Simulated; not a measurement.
# I_S (+1) in a 56-atom cell of SrAl2S4 (Cccm)

One charge state (+1) of a substitutional impurity in SrAl2S4 (Cccm), run in a cell of 56 host atoms with 1 S taken out and 1 I put in.

Main program and level: unnamed code; plane-wave PAW DFT, PBEsol and LDA; relaxation and single points of a defect supercell at fixed charge in a uniform background.

Most raw output is cut from this account.

### Step 1. The starting structure

The cell holds 56 atoms: 8 Sr, 16 Al, 31 S and 1 I. Cell: a = 14.695 Å, b = 11.978 Å, c = 11.937 Å, α = 75.8°, β = 52.2°, γ = 52.0°. It derives from SrAl2S4 (space group Cccm). Nearest the centre at fractional (0.324, 0.676, 0.591): I26 at 0.00 Å, Al13 at 2.25 Å, Al10 at 2.29 Å, Sr6 at 3.07 Å, Sr2 at 3.07 Å, S30 at 3.27 Å, S29 at 3.42 Å, S31 at 3.63 Å. The cell carries charge +1.

Known beforehand: the electronic dielectric constant, (5.15, 4.65, 4.64), and the static one, (9.32, 8.46, 7.92), from a response run on this crystal (DFPT, PBEsol) at that run's own cell.

The cell's shortest repeat is 11.8 Å.

### Step 2. Geometry, PBEsol

Random displacements of about 0.05 Å break the site symmetry at the start, so that the relaxation can reach a distorted minimum if there is one. Forces are taken at one point at (¼, ¼, ¼). The cell holds 1 electron fewer than the neutral one, with a uniform background that keeps it neutral on the whole.

qp1.relax/input.yaml

```yaml
crystal:
  lattice:
    - [0.0, 10.36681709, 10.41477452]
    - [5.91708563, 0.0, 10.41477452]
    - [5.91708563, 10.36681709, 0.0]
  atoms:
    - { symbol: Sr, position: [0.375, 0.875, 0.125] }
    - { symbol: Sr, position: [0.375, 0.875, 0.625] }
    - { symbol: Sr, position: [0.875, 0.375, 0.125] }
    - { symbol: Sr, position: [0.875, 0.375, 0.625] }
    - { symbol: Sr, position: [0.125, 0.625, 0.375] }
    - { symbol: Sr, position: [0.125, 0.625, 0.875] }
    - { symbol: Sr, position: [0.625, 0.125, 0.375] }
    - { symbol: Sr, position: [0.625, 0.125, 0.875] }
    - { symbol: Al, position: [0.11860939, 0.88139061, 0.11981368] }
    - { symbol: Al, position: [0.11860939, 0.88139061, 0.61981368] }
    - { symbol: Al, position: [0.61860939, 0.38139061, 0.11981368] }
    - { symbol: Al, position: [0.61860939, 0.38139061, 0.61981368] }
    - { symbol: Al, position: [0.38139061, 0.61860939, 0.38018632] }
    - { symbol: Al, position: [0.38139061, 0.61860939, 0.88018632] }
    - { symbol: Al, position: [0.88139061, 0.11860939, 0.38018632] }
    - { symbol: Al, position: [0.88139061, 0.11860939, 0.88018632] }
    - { symbol: Al, position: [0.36981368, 0.13018632, 0.36860939] }
    - { symbol: Al, position: [0.36981368, 0.13018632, 0.86860939] }
    - { symbol: Al, position: [0.86981368, 0.63018632, 0.36860939] }
    - { symbol: Al, position: [0.86981368, 0.63018632, 0.86860939] }
    - { symbol: Al, position: [0.13018632, 0.36981368, 0.13139061] }
    - { symbol: Al, position: [0.13018632, 0.36981368, 0.63139061] }
    - { symbol: Al, position: [0.63018632, 0.86981368, 0.13139061] }
    - { symbol: Al, position: [0.63018632, 0.86981368, 0.63139061] }
    - { symbol: S, position: [0.32363615, 0.67636385, 0.09106717] }
    - { symbol: I, position: [0.32363615, 0.67636385, 0.59106717] }
    - { symbol: S, position: [0.82363615, 0.17636385, 0.09106717] }
    - { symbol: S, position: [0.82363615, 0.17636385, 0.59106717] }
    - { symbol: S, position: [0.17636385, 0.82363615, 0.40893283] }
    - { symbol: S, position: [0.17636385, 0.82363615, 0.90893283] }
    - { symbol: S, position: [0.67636385, 0.32363615, 0.40893283] }
    - { symbol: S, position: [0.67636385, 0.32363615, 0.90893283] }
    - { symbol: S, position: [0.34106717, 0.15893283, 0.07363615] }
    - { symbol: S, position: [0.34106717, 0.15893283, 0.57363615] }
    - { symbol: S, position: [0.84106717, 0.65893283, 0.07363615] }
    - { symbol: S, position: [0.84106717, 0.65893283, 0.57363615] }
    - { symbol: S, position: [0.15893283, 0.34106717, 0.42636385] }
    - { symbol: S, position: [0.15893283, 0.34106717, 0.92636385] }
    - { symbol: S, position: [0.65893283, 0.84106717, 0.42636385] }
    - { symbol: S, position: [0.65893283, 0.84106717, 0.92636385] }
    - { symbol: S, position: [0.41743096, 0.91743096, 0.33256904] }
    - { symbol: S, position: [0.41743096, 0.91743096, 0.83256904] }
    - { symbol: S, position: [0.91743096, 0.41743096, 0.33256904] }
    - { symbol: S, position: [0.91743096, 0.41743096, 0.83256904] }
    - { symbol: S, position: [0.08256904, 0.08256904, 0.16743096] }
    - { symbol: S, position: [0.08256904, 0.08256904, 0.66743096] }
    - { symbol: S, position: [0.58256904, 0.58256904, 0.16743096] }
    - { symbol: S, position: [0.58256904, 0.58256904, 0.66743096] }
    - { symbol: S, position: [0.08256904, 0.58256904, 0.16743096] }
    - { symbol: S, position: [0.08256904, 0.58256904, 0.66743096] }
    - { symbol: S, position: [0.58256904, 0.08256904, 0.16743096] }
    - { symbol: S, position: [0.58256904, 0.08256904, 0.66743096] }
    - { symbol: S, position: [0.41743096, 0.41743096, 0.33256904] }
    - { symbol: S, position: [0.41743096, 0.41743096, 0.83256904] }
    - { symbol: S, position: [0.91743096, 0.91743096, 0.33256904] }
    - { symbol: S, position: [0.91743096, 0.91743096, 0.83256904] }
  host:
    repeats: [1, 1, 1]
    atoms:
      - { symbol: Sr, position: [0.375, 0.875, 0.125] }
      - { symbol: Sr, position: [0.375, 0.875, 0.625] }
      # ... 54 more atoms of the perfect host
total_charge: 1
basis:
  ecutwfc: 420
  xc_grid: 2
hamiltonian:
  xc: pbesol
kpoints:
  mp_grid: { grid: [1, 1, 1], shift: [0.25, 0.25, 0.25] }
scf:
  occupations: { method: fixed }
  max_iter: 80
output:
  forces: true
  charged_corrections:
    epsilon: [5.15, 4.65, 4.64]
    static_epsilon: [9.32, 8.46, 7.92]
    defect_position: [0.323636, 0.676364, 0.591067]
relax:
  f_tol: 0.02
  max_steps: 80
  random_displacement: { amplitude: 0.05, seed: 458 }
checkpoint:
  write: "../qp1.relax.run"
  compress: false
  write_wavefunctions: true
  write_every: 100000
```

Started as:

```sh
> dft run input.yaml --threads 4 --pin off --max-ram 7536MiB --backend cpu --events-out ev --progress --plain --runs-dir out
```

It took 78 s on 4 threads of Arm Neoverse V1, shared host; peak memory 2 GiB; 4.9 min of CPU time.

The steps of the relaxation:

| step | energy less that of the first step (eV) | largest force component (eV/Å) |
| --- | --- | --- |
| 1 | 0.0000 | 7.4729 |
| 2 | -2.4727 | 1.2652 |
| 3 | -2.8322 | 0.2346 |
| 4 | -2.8834 | 0.1495 |
| 5 | -2.8965 | 0.0554 |
| 6 | -2.8995 | 0.0243 |
| 7 | -2.9003 | 0.0067 |

The atoms that moved most (Å, from the sites as typed, ahead of the random displacement, the mean shift of all atoms taken out):

| atom | dx | dy | dz | length |
| --- | --- | --- | --- | --- |
| Al13 | -0.184 | -0.345 | 0.002 | 0.391 |
| Al10 | 0.117 | -0.250 | -0.003 | 0.277 |
| I26 | -0.186 | 0.127 | -0.001 | 0.225 |
| Sr6 | 0.149 | 0.067 | -0.138 | 0.213 |
| Sr2 | 0.148 | 0.066 | 0.137 | 0.213 |
| S47 | -0.083 | -0.116 | 0.023 | 0.144 |
| S53 | -0.076 | -0.109 | -0.022 | 0.135 |
| S29 | 0.021 | -0.111 | 0.001 | 0.113 |

The largest force component ends at 0.0067 eV/Å, within the tolerance of 0.02 eV/Å. The energy fell by 2.90 eV, counted from the randomly displaced start.

Neighbours of I26 at the end:

| atom | distance (Å) |
| --- | --- |
| Al13 | 2.600 |
| Al10 | 2.775 |
| Sr6 | 3.334 |
| Sr2 | 3.335 |
| S30 | 3.354 |
| S31 | 3.429 |
| Al12 | 3.601 |
| S29 | 3.653 |

### Step 3. Single point on the relaxed structure

The relaxed structure is kept and the sampling changed to a 2×2×2 shifted mesh. This run also reports how far each state near the gap is spread.

The sampling is now a 2×2×2 shifted mesh.

qp1.point/input.yaml

```yaml
crystal:
  checkpoint: "../qp1.relax.run"
  host: checkpoint
total_charge: 1
basis:
  ecutwfc: 420
  xc_grid: 2
hamiltonian:
  xc: pbesol
kpoints:
  mp_grid: { grid: [2, 2, 2], shift: [0.5, 0.5, 0.5] }
scf:
  occupations: { method: fermi_dirac, width: 0.01 }
  max_iter: 80
output:
  forces: true
  eigenvalues: true
  charged_corrections:
    epsilon: [5.15, 4.65, 4.64]
    static_epsilon: [9.32, 8.46, 7.92]
    defect_position: [0.323636, 0.676364, 0.591067]
  eigenstates: { localisation: true }
  populations: true
  band_densities: [{ bands: [v1, v1] }, { bands: [c1, c1] }]
  write_density: true
  write_potential: true
  volumetric_format: npy
checkpoint:
  read: "../qp1.relax.run"
  write: "../qp1.point.run"
  compress: false
  write_wavefunctions: false
  write_every: 100000
```

The job ended after 1.7 min (4 threads; peak memory 5 GiB; 6.5 min of CPU time).

Under PBEsol at a 2×2×2 shifted mesh the largest force component on this structure is 0.05 eV/Å.

From eigenstates.tsv, first k-point; energies on the run's zero. The participation number counts the atoms that a state is spread over, of 56; bands count from 0.

| spin | band | energy (eV) | occupation | participation | largest share on | share |
| --- | --- | --- | --- | --- | --- | --- |
| both | 159 | 4.226 | 2.00 | 25.2 | S50 | 0.06 |
| both | 160 | 4.357 | 2.00 | 26.5 | S32 | 0.07 |
| both | 161 | 4.440 | 2.00 | 35.3 | S54 | 0.05 |
| both | 162 | 4.447 | 2.00 | 26.7 | S48 | 0.06 |
| both | 163 | 4.526 | 2.00 | 25.5 | S52 | 0.06 |
| both | 164 | 4.546 | 2.00 | 22.5 | S38 | 0.07 |
| both | 165 | 8.356 | 0.00 | 13.2 | Al10 | 0.18 |
| both | 166 | 8.578 | 0.00 | 32.8 | Al10 | 0.09 |
| both | 167 | 8.608 | 0.00 | 39.4 | Al10 | 0.06 |
| both | 168 | 8.719 | 0.00 | 46.8 | Al20 | 0.04 |
| both | 169 | 8.732 | 0.00 | 46.4 | Sr7 | 0.04 |

Under PBEsol at the first k-point of a 2×2×2 shifted mesh, the highest filled state is spread over 22 of 56 atoms, and the lowest empty one, 3.81 eV above it, is spread over 13 of 56 atoms.

Löwdin populations of the atoms near the centre, and their excess over far atoms of the same element, which can also hold differences between inequivalent host sites (the log counts sites from 0):

| atom | distance from the centre (Å) | electrons | excess |
| --- | --- | --- | --- |
| I26 | 0.23 | 16.976 | - |
| Al10 | 2.56 | 2.456 | 0.010 |
| Al13 | 2.63 | 2.520 | 0.073 |
| S30 | 3.26 | 6.588 | 0.025 |
| Sr2 | 3.27 | 8.328 | 0.010 |
| Sr6 | 3.28 | 8.328 | 0.010 |
| S29 | 3.53 | 6.491 | -0.072 |
| S31 | 3.65 | 6.587 | 0.023 |

Smooth density of the highest filled band in the ab plane at fractional z = 0.591, through the centre, with atoms of Sr and Al and I and S within 0.45 Å of it.

Values in units of 1e-2 Å⁻³, 13 rows by 16 columns, each cell a mean:
```
0.0 0.0 0.0 0.0 0.0 0.0 0.0 0.0 0.0 0.1 0.2 0.1 0.0 0.0 0.0 0.0
0.0 0.0 0.0 0.0 0.0 0.0 0.0 0.0 0.1 0.2 0.1 0.0 0.0 0.0 0.0 0.0
0.0 0.0 0.0 0.0 0.0 0.0 0.0 0.0 0.0 0.1 0.1 0.4 0.4 0.1 0.0 0.0
0.1 0.1 0.0 0.0 0.0 0.1 0.0 0.0 0.0 0.1 0.0 0.4 1.6 0.7 0.2 0.0
0.4 0.7 0.0 0.0 0.0 0.1 0.0 0.0 0.0 0.5 0.4 0.1 0.8 1.5 1.9 0.1
0.2 1.0 0.3 0.1 0.0 0.1 0.0 0.0 0.0 0.2 0.8 0.2 0.1 0.8 1.6 0.3
0.0 0.1 0.2 0.1 0.0 0.0 0.0 0.0 0.0 0.1 0.1 0.1 0.0 0.0 0.2 0.1
0.0 0.1 0.0 0.0 0.0 0.0 0.0 0.0 0.0 0.0 0.0 0.0 0.0 0.0 0.0 0.0
0.0 0.1 0.1 0.2 0.1 0.0 0.0 0.0 0.0 0.0 0.0 0.0 0.1 0.0 0.0 0.0
0.0 0.0 0.0 0.5 0.9 0.2 0.0 0.0 0.0 0.0 0.0 0.0 0.2 0.4 0.1 0.0
0.0 0.0 0.0 0.1 1.0 0.9 0.9 0.1 0.3 0.5 0.1 0.1 0.5 0.6 0.4 0.0
0.0 0.1 0.0 0.0 0.1 0.8 2.0 0.2 0.4 1.7 1.0 0.1 0.3 0.6 0.2 0.0
0.0 0.0 0.0 0.0 0.0 0.1 0.4 0.2 0.1 0.7 0.8 0.3 0.0 0.1 0.1 0.0
```
Columns run along a (14.7 Å), rows up along b (12.0 Å). Atoms in or near the plane, at fractional coordinates: Sr at (0.37, 0.89), Sr at (0.88, 0.38), Al at (0.10, 0.90), Al at (0.62, 0.38), Al at (0.13, 0.37), Al at (0.63, 0.87), I at (0.35, 0.65), S at (0.83, 0.17), S at (0.34, 0.16), S at (0.84, 0.66).

Smooth density of the lowest empty band in the ab plane at fractional z = 0.591, through the centre, with atoms of Sr and Al and I and S within 0.45 Å of it.

Values in units of 1e-2 Å⁻³, 13 rows by 16 columns, each cell a mean:
```
0.6 1.5 1.9 0.3 0.0 0.1 0.4 0.2 0.0 0.0 0.0 0.0 0.0 0.0 0.0 0.1
0.4 2.4 6.3 4.4 0.2 0.1 0.2 0.1 0.0 0.0 0.0 0.0 0.0 0.0 0.0 0.0
0.1 1.7 7.8 7.7 0.7 0.4 0.2 0.1 0.0 0.0 0.0 0.0 0.0 0.0 0.0 0.0
0.0 0.1 1.0 1.8 0.4 1.3 0.5 0.0 0.0 0.0 0.0 0.0 0.0 0.0 0.0 0.0
0.0 0.0 0.0 0.0 0.1 1.3 0.6 0.1 0.0 0.1 0.0 0.0 0.0 0.0 0.0 0.0
0.0 0.0 0.1 0.1 0.0 0.7 2.6 1.7 0.3 0.1 0.2 0.0 0.0 0.0 0.0 0.0
0.0 0.0 0.0 0.1 0.0 0.2 1.4 1.9 1.0 0.3 0.1 0.1 0.1 0.1 0.0 0.0
0.0 0.0 0.1 0.0 0.0 0.1 0.2 0.5 0.5 0.3 0.1 0.1 0.1 0.2 0.1 0.0
0.1 0.1 0.0 0.1 0.1 0.0 0.1 0.1 0.1 0.1 0.1 0.1 0.0 0.0 0.1 0.0
0.1 0.1 0.1 0.0 0.1 0.0 0.0 0.0 0.0 0.0 0.1 0.1 0.0 0.0 0.0 0.0
0.0 0.1 0.1 0.0 0.0 0.0 0.0 0.0 0.0 0.0 0.0 0.0 0.1 0.2 0.1 0.0
0.1 0.5 0.3 0.0 0.0 0.0 0.0 0.0 0.0 0.0 0.0 0.0 0.0 0.2 0.2 0.0
0.2 0.4 1.0 0.3 0.0 0.1 0.1 0.0 0.0 0.0 0.0 0.0 0.0 0.0 0.1 0.1
```
Columns run along a (14.7 Å), rows up along b (12.0 Å). Atoms in or near the plane, at fractional coordinates: Sr at (0.37, 0.89), Sr at (0.88, 0.38), Al at (0.10, 0.90), Al at (0.62, 0.38), Al at (0.13, 0.37), Al at (0.63, 0.87), I at (0.35, 0.65), S at (0.83, 0.17), S at (0.34, 0.16), S at (0.84, 0.66).

Electrostatic potential energy in the ab plane at fractional z = 0.591, through the centre, with atoms of Sr and Al and I and S within 0.45 Å of it. With pseudopotentials it is smooth inside the atoms' cores, unlike the true potential.

Values in eV, 13 rows by 16 columns, each cell a mean:
```
 -1  -9  -1   7   5 -14 -12   6   8  -1  -1   7  10  10  10   9
  6  -7 -10   4   7 -11 -31 -11   7  -2  -9  -2   9  10  10  10
 10   5  -4   1   3   4  -9 -10   6   7  -4  -7   5  10  10  10
 10  10   9   5 -11  -6   3   6   7   9   9   5 -14 -11   8   9
  8   3   7   9  -4   5  -6   7   9   4   8  10  -5 -27  -6   9
  9  -2  -8   8   8  -4  -9   5   9  -2  -9   8   8  -1  -1   9
  8   4   0   7  10   9   7   8   7   2  -1   6   5   0   4   9
  7  -5  -8   5  10  10  10  10   7  -8  -7   5   5 -21 -23   2
  7   3  -8  -7   8  10  10  10  10   1  -8  -5   7  -5 -29 -16
  6   9   4  -1  -5   3  10  10  10   9   3   0  -6   1   0  -4
  8   8   9   8 -14 -26   1   9   9   8   9   8 -15 -25   0   8
  8  -4  -1   9   6 -16  -8   9   8  -3  -1  10   6 -16  -8   9
  5   0  -9   6   7   4   6   9   9   3  -8   7  10   9   8   8
```
Columns run along a (14.7 Å; values clipped at the 3rd and 97th percentile), rows up along b (12.0 Å). Atoms in or near the plane, at fractional coordinates: Sr at (0.37, 0.89), Sr at (0.88, 0.38), Al at (0.10, 0.90), Al at (0.62, 0.38), Al at (0.13, 0.37), Al at (0.63, 0.87), I at (0.35, 0.65), S at (0.83, 0.17), S at (0.34, 0.16), S at (0.84, 0.66).

### Step 4. Single point, LDA

LDA on the same structure is run to see how far the result rests on the functional, though not on the errors that semilocal functionals share; the sampling changes too, to one point at (¼, ¼, ¼), so differences hold both changes. This run also reports how far each state near the gap is spread.

The sampling is now one point at (¼, ¼, ¼).

qp1.lda/input.yaml, as its differences from qp1.point/input.yaml of step 3:

```diff
@@ -8,5 +8,5 @@
 hamiltonian:
-  xc: pbesol
+  xc: lda
 kpoints:
-  mp_grid: { grid: [2, 2, 2], shift: [0.5, 0.5, 0.5] }
+  mp_grid: { grid: [1, 1, 1], shift: [0.25, 0.25, 0.25] }
 scf:
@@ -27,5 +27,5 @@
   volumetric_format: npy
+  elf: true
 checkpoint:
-  read: "../qp1.relax.run"
-  write: "../qp1.point.run"
+  write: "../qp1.lda.run"
   compress: false
```

Elapsed: 24 s, on 4 threads; peak memory 1.8 GiB; 90 s of CPU time.

Under LDA at one point at (¼, ¼, ¼) the largest force component on this structure is 0.15 eV/Å, so it isn't at rest in these settings.

Under LDA at one point at (¼, ¼, ¼), the highest filled state is spread over 24 of 56 atoms, and the lowest empty one, 3.73 eV above it, is spread over 14 of 56 atoms.

Smooth density of the highest filled band in the ab plane at fractional z = 0.591, through the centre, with atoms of Sr and Al and I and S within 0.45 Å of it.

Ten steps, logarithmic in the rise over the least value, from '0' (0.000 Å⁻³) to '9' (0.055 Å⁻³), each cell a mean:
```
00000000000000001111000000012211000000000
00000000000000122100001111111111000000000
00000000000000112210001233100000000000000
00000000000000000010001244312321000000000
00000000000000000000000123313565310000000
11100000001100000000000011103577741000001
33321000001110000000011100001468873221002
45553100000100000000012332100146754764102
35676310000000000000012445421001247997521
14677520000000000000001245542100147998641
01456522211000000000000013443100024687642
00123212332100000000000000012100002345432
00000002332100000000000001100000000011110
00111001121100000000000000110000001110000
00122200000000000000000000000000001222100
00023311332000000000000000000000000001110
00012212465420000000000000000012211000100
00000101467751010000111000000002443200000
00000000357874443101234321000001345421000
00000000135773786410245654200012222431000
00000000002335899741146787520002454211000
00000000000014799753025788741001245430000
00000000000001467653102466641000012332000
00000000000000134432100012211100001111000
```
Columns run along a (14.7 Å), rows up along b (12.0 Å). Atoms in or near the plane, at fractional coordinates: Sr at (0.37, 0.89), Sr at (0.88, 0.38), Al at (0.10, 0.90), Al at (0.62, 0.38), Al at (0.13, 0.37), Al at (0.63, 0.87), I at (0.35, 0.65), S at (0.83, 0.17), S at (0.34, 0.16), S at (0.84, 0.66).

From the caveats of place-levels on the PBEsol run of this state at a 2×2×2 shifted mesh, each cut to its opening words:

- charge +1: it parts from the run at its places by a charge that spreads by about 2.5 Å along one vector (1.6 Å or more is wide), by its potential at epsilon [5.15, 4.65, [...]
- charge +1: its displacements don't fall off away from the defect: farther atoms stand 0.041 Å off the host's places

### Step 5. Results

| Item | Value |
| --- | --- |
| charge | +1 |
| total moment | none, the run has no spin polarisation |
| energy gained in the first finished relaxation of this state as set up | 2.90 eV, from the randomly displaced start |
| largest displacement from the ideal sites (PBEsol) | 0.39 Å |
| neighbours of I26 (PBEsol) | Al 2.60, Al 2.78, Sr 3.33, Sr 3.33, S 3.35, S 3.43 Å |
| move of I26 off its site | 0.23 Å |
| highest filled state at the first k-point (PBEsol, 2×2×2 shifted mesh) | spread over 22 of 56 atoms |
| lowest empty state at the first k-point (PBEsol, 2×2×2 shifted mesh) | 3.81 eV above it, spread over 13 of 56 atoms |
| highest filled state at the first k-point (LDA, one point at (¼, ¼, ¼)) | spread over 24 of 56 atoms |
| lowest empty state at the first k-point (LDA, one point at (¼, ¼, ¼)) | 3.73 eV above it, spread over 14 of 56 atoms |

In words: At charge +1 the cell relaxes by 2.90 eV from its start (a figure that depends in part on that start) in its first finished relaxation; after the last one (PBEsol) atoms stand up to 0.39 Å from the ideal sites; at the first k-point (PBEsol, 2×2×2 shifted mesh) the highest filled state is spread over 22 of 56 atoms and the lowest empty one lies 3.81 eV above it. place-levels (PBEsol) holds charge +1 at 0 μB, and puts (+1/0) at 3.34 eV above the valence top, with a gap of 3.80 eV. The energy fell by 2.900 eV from the randomly displaced start; against the sites as typed, Al13 ends farthest off, by 0.39 Å, once the mean shift is taken out. Against a neutral run at the same places, place-levels reads the difference in charge as wide (2.50 Å where it is widest against the cell, wide from 1.60 Å); the carrier so read can be that of either run. What this leaves open (PBEsol results): PBEsol makes the gap too small and tends to spread out bound carriers; spin–orbit coupling, which can matter with heavy atoms, is left out.

[Logs are printed without paths, hosts, clocks, repeated set-up lines and the standing remarks that a program may print on its own settings, such as how far it seeks lower states.]

[Hosts, paths, dates, database ids (printed as entryN), source tags and the programs' standing remarks are cut or masked in the printed files.]

[A defect's name tells the site on which it was built; relaxed atoms can leave that site.]

[For some hosts the program warned that the k-mesh of the response run may be too coarse for force constants and the static dielectric constant; such warnings are not shown here.]
